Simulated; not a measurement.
# ZrPbO3 (Pm-3m): phonons and vibrational spectra, part 2 of 2

How does ZrPbO3 (Pm-3m) vibrate, and is this structure a minimum?

DFT PBEsol, scalar-relativistic, plane waves, PAW; PAW set soft_1.

So far. Step 5 (Relaxing to small forces for the phonons, k-mesh …): The forces vanish by symmetry and the pressure is -0.004 GPa, within the tolerances set. The cell now holds 14.20 Å³/atom. Step 6 (Zone-centre response): Before it was imposed, the acoustic sum rule was missed by 1.0e-4 eV/Å² and the charge sum rule by 2.6e-4 e. Small misses are needed for a sound result but don't prove that mesh and cutoff are converged. The relaxed cell has a = 4.141 Å (conventional setting).

## 7. Phonons on a q mesh

Stability and thermal properties need the whole zone. Linear response on a 2×2×2 q mesh gives force constants as far as a supercell of that size would, and the tensors from the zone-centre run are typed in so that the long-range dipole term is interpolated apart.

input.yaml

```yaml
crystal:
  lattice:
    - [4.1411716751, 0.0, 0.0]
    - [0.0, 4.1411716751, 0.0]
    - [0.0, 0.0, 4.1411716751]
  atoms:
    - { symbol: Zr, position: [0.0, 0.0, 0.0] }
    - { symbol: Pb, position: [0.5, 0.5, 0.5] }
    - { symbol: O, position: [0.5, 0.0, 0.0] }
    - { symbol: O, position: [0.0, 0.0, 0.5] }
    - { symbol: O, position: [0.0, 0.5, 0.0] }
kpoints:
  mp_grid: { grid: [12, 12, 12] }
hamiltonian:
  xc: pbesol
  pseudopotentials: { kind: paw, paw: { folder: soft_1 }, xc_functional: pbe }
scf:
  occupations: { method: fixed }
output:
  eigenvalues: true
phonons:
  method: dfpt
  qmesh: [2, 2, 2]
  temperatures: { t_max: 1000, t_step: 50 }
  qpath:
    path:
      - [[0.0, 0.0, 0.0], [0.0, 0.5, 0.0], [0.5, 0.5, 0.0], [0.0, 0.0, 0.0], [0.5, 0.5, 0.5], [0.0, 0.5, 0.0]]
      - [[0.5, 0.5, 0.5], [0.5, 0.5, 0.0]]
    npoints: 10
  non_analytic_term:
    high_frequency_dielectric_tensor: [[6.951, 0.0, 0.0], [0.0, 6.951, 0.0], [0.0, 0.0, 6.951]]
    born_effective_charges:
      - { species: Zr, tensor: [[5.9281, 0.0, 0.0], [0.0, 5.9281, 0.0], [0.0, 0.0, 5.9281]] }
      - { species: Pb, tensor: [[3.9135, 0.0, 0.0], [0.0, 3.9135, 0.0], [0.0, 0.0, 3.9135]] }
      - { species: O, tensor: [[-4.9007, 0.0, 0.0], [0.0, -2.4705, 0.0], [0.0, 0.0, -2.4705]] }
      - { species: O, tensor: [[-2.4705, 0.0, 0.0], [0.0, -2.4705, 0.0], [0.0, 0.0, -4.9007]] }
      - { species: O, tensor: [[-2.4705, 0.0, 0.0], [0.0, -4.9007, 0.0], [0.0, 0.0, -2.4705]] }
    source: "zone-centre run at this cell"
```

On the command line:

```console
dft run input.yaml --threads 4 --pin off --max-ram 10240MiB --backend cpu --events-out ev --progress --plain --runs-dir out
```

Elapsed: 5.5 min, on 4 threads of Intel Xeon Platinum 8259CL at 2.50GHz (Skylake/Cascade Lake), shared host; peak memory 1.8 GiB.

This step gave:

* sum-rule residual before enforcement: 6.26e-5 eV/Å²
* lowest frequency on the path: -182.4 cm⁻¹
* highest frequency on the path or at a solved wavevector: 834 cm⁻¹
* lowest mode on the q mesh (acoustic modes at Γ apart): -182.4 cm⁻¹

Frequencies (cm⁻¹) solved at each irreducible wavevector; negative means imaginary. Frequencies by wavevector, by row:

```
q in reciprocal lattice units  star  mode 1  mode 2  mode 3  mode 4  mode 13  mode 14  mode 15
                        0 0 0     1  -134.3  -134.3  -134.3       0    548.9    548.9    548.9
                     0 0 -0.5     3   -54.8   -54.8    53.6    53.6    543.6    543.6    748.3
                  0 -0.5 -0.5     3  -176.8   -89.6   -89.6   -15.8    537.1    601.8    803.5
               -0.5 -0.5 -0.5     1  -182.4  -182.4  -182.4   -52.1    591.6    591.6      834
```

Interpolated from a 2×2×2 q mesh, rough between the solved points, with the LO-TO term (at Γ the limit along the path; where Γ stands inside the path, tables give the limit on arrival). The phonon branches at the labelled points (cm⁻¹):

```
    point  branch 1  branch 2  branch 3  branch 4  branch 12  branch 13  branch 14  branch 15
        Γ      -134      -134         0         0        323        549        549        684
  halfway       -97       -97        39        39        349        546        546        715
        X       -55       -55        54        54        379        544        544        748
  halfway      -124       -63       -59       -39        368        541        580        771
        M      -177       -90       -90       -16        352        537        602        804
  halfway      -118       -65       -48        10        352        544        572        736
        Γ      -134      -134         0         0        323        549        549        684
  halfway      -107      -107       -84        -5        346        571        571        756
        R      -182      -182      -182       -52        297        592        592        834
  halfway      -127      -119       -77       -45        353        570        582        788
        X       -55       -55        54        54        379        544        544        748
jump to R      -182      -182      -182       -52        297        592        592        834
  halfway      -180      -126      -126       -36        325        571        597        814
        M      -177       -90       -90       -16        352        537        602        804
```

The phonon density of states has structure finer than the step of the table below, so its rows give means over 25 cm⁻¹, whole bins alone (the curve runs from -185 to 835 cm⁻¹). Peaks (cm⁻¹: height): -85.0: 0.0340, -45.0: 0.0428, 145.0: 0.0372, 215.0: 0.0343, 355.0: 0.0352, 545.0: 0.0516, 755.0: 0.0121.

Tetrahedra on a 16×16×16 mesh, mean over bins of 10 cm-1. Interpolated from a 2×2×2 q mesh, rough between the solved points. Table of phonon density of states by wavenumber; means over each step:

```
wavenumber (cm⁻¹)  phonon density of states (1/cm⁻¹/cell)
             -150                                  0.0118
             -125                                  0.0178
             -100                                  0.0262
              -75                                  0.0296
              -50                                  0.0324
              -25                                  0.0190
                0                                 0.00756
               25                                  0.0110
               50                                  0.0225
               75                                  0.0223
              100                                  0.0225
              125                                  0.0230
              150                                  0.0299
              175                                  0.0260
              200                                  0.0302
              225                                  0.0314
              250                                  0.0279
              275                                  0.0233
              300                                  0.0175
              325                                 0.00682
              350                                  0.0246
              375                                 0.00921
              400                                       0
              425                                       0
              450                                       0
              475                                       0
              500                                       0
              525                                 0.00318
              550                                  0.0368
              575                                  0.0281
              600                                  0.0119
              625                                  4.8e-5
              650                                  1.2e-5
              675                                  2.2e-4
              700                                 0.00249
              725                                 0.00542
              750                                  0.0104
              775                                  0.0108
              800                                 0.00842
```

The partial phonon density of states has structure finer than the step of the table below, so its rows give means over 25 cm⁻¹, whole bins alone (the curve runs from -190 to 867 cm⁻¹). Peaks (cm⁻¹: height): O -110.0: 0.0201, 215.6: 0.0191, 355.1: 0.0206, 547.9: 0.0394, 760.5: 0.0111; Pb -43.6: 0.0341, 49.5: 0.0109; Zr 162.4: 0.0151, 242.2: 0.0143, 355.1: 0.00712.

Phonopy on the run's constants, 13x13x13 mesh, Gaussian sigma 7.5 cm-1. Interpolated from a 2×2×2 q mesh, rough between the solved points. Partial phonon density of states against wavenumber; means over each step; values in 1/cm⁻¹/cell:

```
wavenumber (cm⁻¹)        O       Pb       Zr
             -175  0.00735   3.6e-5        0
             -150   0.0119   3.8e-4   7.5e-6
             -125   0.0139  0.00338   5.1e-5
             -100   0.0149   0.0102   7.3e-5
              -75   0.0110   0.0186   1.1e-4
              -50  0.00550   0.0286   2.1e-4
              -25  0.00229   0.0160   2.1e-4
                0   9.5e-4  0.00332   1.4e-4
               25  0.00378  0.00803   6.6e-4
               50  0.00995   0.0104  0.00193
               75   0.0131  0.00737  0.00294
              100   0.0120  0.00341  0.00504
              125   0.0143  0.00230  0.00998
              150   0.0140  0.00155   0.0125
              175   0.0127  0.00114   0.0123
              200   0.0170  0.00108   0.0119
              225   0.0168   9.5e-4   0.0131
              250   0.0133   8.7e-4   0.0136
              275   0.0109   9.1e-4   0.0118
              300  0.00760   7.5e-4  0.00896
              325  0.00539   2.0e-4  0.00262
              350   0.0171   3.1e-4  0.00568
              375  0.00638   8.9e-5  0.00337
              400   1.1e-4   3.6e-7   8.7e-5
              425        0        0        0
              450        0        0        0
              475        0        0        0
              500   1.8e-6        0        0
              525  0.00465        0   2.1e-4
              550   0.0334        0  0.00124
              575   0.0277        0   4.3e-4
              600   0.0120        0   4.2e-5
              625   2.2e-4        0        0
              650   3.4e-7        0        0
              675   2.7e-4   1.4e-6   2.7e-5
              700  0.00238   1.3e-5   1.8e-4
              725  0.00527   2.0e-5   2.2e-4
              750  0.00994   2.0e-5   1.8e-4
              775   0.0105   1.1e-5   1.2e-4
              800  0.00826   1.2e-6   4.8e-5
              825  0.00241        0   6.5e-6
              850   1.1e-4        0        0
```

Symmetry leaves 4 wavevectors to solve. The lowest mode among them, the acoustic zeros apart, lies at q = (-0.5, -0.5, -0.5) and is imaginary, 182.4i cm⁻¹, so the energy falls along it.

## 8. Another isotope, element O, natural mass 15.999 amu

An isotope changes the mass and not the force constants, so no new electronic calculation is needed; the shifts show which modes move this element.

The same force constants with the mass of O changed from 15.999 to 17.999 u (phonopy, no LO-TO term). Both lists are sorted by frequency; levels can cross, so a row need not hold one and the same mode. Modes under 3 cm⁻¹ are left out. Isotope shifts, by row, the first 40 of 57 rows:

```
          q  rank  natural mass (cm⁻¹)  changed mass (cm⁻¹)
      0 0 0     1               -134.3               -128.8
      0 0 0     2               -134.3               -128.8
      0 0 0     3               -134.3               -128.8
      0 0 0     7                70.44                66.41
      0 0 0     8                70.44                66.41
      0 0 0     9                70.44                66.41
      0 0 0    10                153.9                152.2
      0 0 0    11                153.9                152.2
      0 0 0    12                153.9                152.2
      0 0 0    13                548.9                518.8
      0 0 0    14                548.9                518.8
      0 0 0    15                548.9                518.8
   0 0 -0.5     1               -54.79                -54.6
   0 0 -0.5     2               -54.79                -54.6
   0 0 -0.5     3                53.57                51.28
   0 0 -0.5     4                53.57                51.28
   0 0 -0.5     5                90.46                90.45
   0 0 -0.5     6                129.6                122.2
   0 0 -0.5     7                139.4                136.9
   0 0 -0.5     8                139.4                136.9
   0 0 -0.5     9                194.8                184.4
   0 0 -0.5    10                194.8                184.4
   0 0 -0.5    11                206.2                199.9
   0 0 -0.5    12                379.1                368.6
   0 0 -0.5    13                543.6                  514
   0 0 -0.5    14                543.6                  514
   0 0 -0.5    15                748.3                705.6
0 -0.5 -0.5     1               -176.8               -166.7
0 -0.5 -0.5     2               -89.61               -88.27
0 -0.5 -0.5     3               -89.61               -88.27
0 -0.5 -0.5     4               -15.84               -15.84
0 -0.5 -0.5     5                117.1                116.7
0 -0.5 -0.5     6                142.4                137.1
0 -0.5 -0.5     7                142.4                137.1
0 -0.5 -0.5     8                  212                199.9
0 -0.5 -0.5     9                  212                199.9
0 -0.5 -0.5    10                308.4                306.8
0 -0.5 -0.5    11                308.4                306.8
0 -0.5 -0.5    12                352.2                332.1
0 -0.5 -0.5    13                537.1                507.9
```

A mode of this element alone would shift by -5.72 %. The highest zone-centre frequency without the field goes from 548.9 to 518.8 cm⁻¹ (-5.5 %).

## 9. Another isotope, element Pb, natural mass 207.2 amu

The same for Pb, from 207.20 to 203.97 u.

The same force constants with the mass of Pb changed from 207.200 to 203.973 u (phonopy, no LO-TO term). Both lists are sorted by frequency; levels can cross, so a row need not hold one and the same mode. Modes under 3 cm⁻¹ are left out. Isotope shifts, by row, the first 40 of 57 rows:

```
          q  rank  natural mass (cm⁻¹)  changed mass (cm⁻¹)
      0 0 0     1               -134.3               -134.5
      0 0 0     2               -134.3               -134.5
      0 0 0     3               -134.3               -134.5
      0 0 0     7                70.44                70.44
      0 0 0     8                70.44                70.44
      0 0 0     9                70.44                70.44
      0 0 0    10                153.9                154.1
      0 0 0    11                153.9                154.1
      0 0 0    12                153.9                154.1
      0 0 0    13                548.9                548.9
      0 0 0    14                548.9                548.9
      0 0 0    15                548.9                548.9
   0 0 -0.5     1               -54.79                -55.2
   0 0 -0.5     2               -54.79                -55.2
   0 0 -0.5     3                53.57                53.57
   0 0 -0.5     4                53.57                53.57
   0 0 -0.5     5                90.46                91.17
   0 0 -0.5     6                129.6                129.6
   0 0 -0.5     7                139.4                139.4
   0 0 -0.5     8                139.4                139.4
   0 0 -0.5     9                194.8                194.9
   0 0 -0.5    10                194.8                194.9
   0 0 -0.5    11                206.2                206.2
   0 0 -0.5    12                379.1                379.1
   0 0 -0.5    13                543.6                543.6
   0 0 -0.5    14                543.6                543.6
   0 0 -0.5    15                748.3                748.3
0 -0.5 -0.5     1               -176.8               -176.8
0 -0.5 -0.5     2               -89.61               -90.13
0 -0.5 -0.5     3               -89.61               -90.13
0 -0.5 -0.5     4               -15.84               -15.97
0 -0.5 -0.5     5                117.1                117.1
0 -0.5 -0.5     6                142.4                142.7
0 -0.5 -0.5     7                142.4                142.7
0 -0.5 -0.5     8                  212                  212
0 -0.5 -0.5     9                  212                  212
0 -0.5 -0.5    10                308.4                308.5
0 -0.5 -0.5    11                308.4                308.5
0 -0.5 -0.5    12                352.2                352.2
0 -0.5 -0.5    13                537.1                537.1
```

A mode of this element alone would shift by +0.79 %. The highest zone-centre frequency without the field goes from 548.9 to 548.9 cm⁻¹ (+0.0 %).

## 10. Isotope substitution, element Zr, natural mass 91.222 amu

The same for Zr, from 91.22 to 95.91 u.

The same force constants with the mass of Zr changed from 91.222 to 95.908 u (phonopy, no LO-TO term). Both lists are sorted by frequency; levels can cross, so a row need not hold one and the same mode. Modes under 3 cm⁻¹ are left out. Isotope shifts, by row, the first 40 of 57 rows:

```
          q  rank  natural mass (cm⁻¹)  changed mass (cm⁻¹)
      0 0 0     1               -134.3               -134.2
      0 0 0     2               -134.3               -134.2
      0 0 0     3               -134.3               -134.2
      0 0 0     7                70.44                70.44
      0 0 0     8                70.44                70.44
      0 0 0     9                70.44                70.44
      0 0 0    10                153.9                151.4
      0 0 0    11                153.9                151.4
      0 0 0    12                153.9                151.4
      0 0 0    13                548.9                548.3
      0 0 0    14                548.9                548.3
      0 0 0    15                548.9                548.3
   0 0 -0.5     1               -54.79               -54.79
   0 0 -0.5     2               -54.79               -54.79
   0 0 -0.5     3                53.57                 53.2
   0 0 -0.5     4                53.57                 53.2
   0 0 -0.5     5                90.46                90.46
   0 0 -0.5     6                129.6                129.6
   0 0 -0.5     7                139.4                137.1
   0 0 -0.5     8                139.4                137.1
   0 0 -0.5     9                194.8                194.8
   0 0 -0.5    10                194.8                194.8
   0 0 -0.5    11                206.2                203.5
   0 0 -0.5    12                379.1                374.6
   0 0 -0.5    13                543.6                  543
   0 0 -0.5    14                543.6                  543
   0 0 -0.5    15                748.3                748.3
0 -0.5 -0.5     1               -176.8               -176.8
0 -0.5 -0.5     2               -89.61                -89.6
0 -0.5 -0.5     3               -89.61                -89.6
0 -0.5 -0.5     4               -15.84               -15.84
0 -0.5 -0.5     5                117.1                114.3
0 -0.5 -0.5     6                142.4                141.9
0 -0.5 -0.5     7                142.4                141.9
0 -0.5 -0.5     8                  212                  212
0 -0.5 -0.5     9                  212                  212
0 -0.5 -0.5    10                308.4                301.9
0 -0.5 -0.5    11                308.4                301.9
0 -0.5 -0.5    12                352.2                352.2
0 -0.5 -0.5    13                537.1                536.5
```

A mode of this element alone would shift by -2.47 %. The highest zone-centre frequency without the field goes from 548.9 to 548.3 cm⁻¹ (-0.1 %).

## 11. Summary of results

```
space group after relaxation (within 0.01 Å)            : Pm-3m
volume per atom                                         : 14.2 Å³
gap on the k-mesh                                       : 2.34 eV
highest optical mode at the zone centre (no LO-TO term) : 549 cm⁻¹
top of the zone-centre spectrum with the field          : 684 cm⁻¹
lowest optical zone-centre mode                         : -134 cm⁻¹
mean high-frequency dielectric constant                 : 6.95
largest Born charge (third of the trace)                : 5.93 e
lowest mode on the q mesh (acoustic modes at Γ apart)   : -182 cm⁻¹
highest frequency on the path or at a solved wavevector : 834 cm⁻¹
imaginary modes on the 2×2×2 q mesh                     : yes
```

In words: Modes are clearly imaginary (beyond 10i cm⁻¹) at 4 of the 4 irreducible wavevectors, most at q = (-0.5, -0.5, -0.5) (182.4i cm⁻¹), so this structure is not a minimum of the energy. Without the field, the optical modes at Γ span -134 to 549 cm⁻¹ (negative means imaginary). The highest mode in this list at Γ, 548.9 cm⁻¹, is mostly motion of O (96 % of the kinetic energy). With the macroscopic field of the longitudinal modes the top of the zone-centre spectrum lies at 684 cm⁻¹, against 549 cm⁻¹ without it. Among the real modes, the strongest infrared line is at 549 cm⁻¹. The q mesh stands for a supercell only 8.3 Å across, so branches between the solved wavevectors are rough. Spin-orbit coupling is left out, which can matter for the heavy elements here. The PAW files were made for PBE and serve the other functionals too. These are harmonic frequencies at zero temperature: anharmonic shifts, linewidths and thermal expansion are left out.

[Logs are printed without paths, hosts, clocks, repeated set-up lines and the standing remarks that a program may print on its own settings, such as how far it seeks lower states.]

[Hosts, paths, dates, database ids (printed as entryN), source tags and the programs' standing remarks are cut or masked in the printed files.]
